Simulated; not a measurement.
In doubt: masses and optical values from hybrid runs of this build are listed as unsure (in some of the runs), which bears on the screening that GW takes from such a start.

The crystal is BaZrO3 (Pm-3m).

```yaml
crystal:
  lattice:
    - [4.19134, 0.00000, 0.00000]
    - [0.00000, 4.19134, 0.00000]
    - [0.00000, 0.00000, 4.19134]
  atoms:
    - { symbol: Ba, position: [0.00000, 0.00000, 0.00000] }
    - { symbol: Zr, position: [0.50000, 0.50000, 0.50000] }
    - { symbol: O, position: [0.00000, 0.50000, 0.50000] }
    - { symbol: O, position: [0.50000, 0.00000, 0.50000] }
    - { symbol: O, position: [0.50000, 0.50000, 0.00000] }
```

The cell and positions come from the Crystallography Open Database and are kept as given unless a step says otherwise. Spin-orbit coupling is left out unless a run names it. PAW set soft_2, made with PBE.

Gaps computed with an electronic-structure code without a self-energy: HSE06 4.71 eV, r2SCAN 3.76 eV and PBE0 5.47 eV.

**Question.** Estimate the G0W0@HSE06 gap with 4×4×4 mesh, 472 empty bands, screening to 200 eV, default PAW files.

About 5.32 eV: on its mesh the run moves the gap from 4.71 eV by +0.60 eV. Among the scalar-relativistic levels given, PBE0 is nearest (+0.15 eV). Bands and cutoff are finite, so the gap is not at the basis limit. The miss can reach some tenths of an eV and take either sign; the mesh is an error of its own. The 4×4×4 mesh is coarse for this cell (its supercell is 17 Å along the shortest edge). The RPA ε∞ on it, from the HSE06 start, is 3.77; such meshes misread the long-range screening, most where the gap is narrow. This is the ideal cubic cell; many perovskites, halides above all, are cubic only on average, and local tilts or off-centring can widen the gap. The many-body steps are scalar-relativistic: spin-orbit coupling is not in them.

Wall times in the study that this comes from, which may hold more runs than are used here (BaZrO3, 5 atoms), all on 1 × NVIDIA H100 80GB HBM3 (shared by up to 3 runs) with 3 threads of AMD EPYC 7R13 (Zen 3), shared host:

| run | level | k-mesh | cutoff | empty bands | screening cutoff | frequencies | runs | wall time |
| --- | --- | --- | --- | --- | --- | --- | --- | --- |
| SCF and bands | PBE | 6×6×6 | 420 eV | – | – | – | 1 | 5.4 s |
| G0W0 | PBE | 4×4×4 | 420 eV | 472 | 200 eV | contour deformation | 1 | 14 s |
| SCF and bands | HSE06 | 4×4×4 | 420 eV | – | – | – | 1 | 19 s |
| SCF and bands | r2SCAN | 6×6×6 | 500 eV | – | – | – | 1 | 3.7 s |
| SCF and bands | PBE, spin-orbit | 6×6×6 | 420 eV | – | – | – | 1 | 3.3 s |
| G0W0 | PBE | 4×4×4 | 420 eV | 167 | 100 eV | contour deformation | 2 | 3.4 to 5.4 s each |
| G0W0 | HSE06 | 4×4×4 | 420 eV | 472 | 200 eV | contour deformation | 1 | 27 s |
| dielectric response | PBE | 6×6×6 | 420 eV | – | – | – | 1 | 8.8 s |
| G0W0 | PBE | 4×4×4 | 420 eV | 472 | 200 eV | plasmon pole | 1 | 12 s |
| SCF and bands | PBE0 | 4×4×4 | 420 eV | – | – | – | 1 | 17 s |
| SCF and bands | LDA | 6×6×6 | 420 eV | – | – | – | 1 | 2.5 s |
| G0W0 | PBE0 | 4×4×4 | 420 eV | 472 | 200 eV | contour deformation | 1 | 38 s |
| SCF and bands | dielectric-dependent PBE0 | 4×4×4 | 420 eV | – | – | – | 1 | 30 s |

[Paths, hosts, dates, memory and timing lines, banners, echoed tables and standing remarks are left out of the program output.]

[Logs are printed without paths, hosts, clocks, repeated set-up lines and the standing remarks that a program may print on its own settings, such as how far it seeks lower states.]

[Runs of the session that timed out or met a known fault of the program may be left out.]

[Cells called generated may have been cut or substituted from an entry of the Crystallography Open Database or the Materials Project.]

[Hosts, paths, dates, database ids (printed as entryN), source tags and the programs' standing remarks are cut or masked in the printed files.]
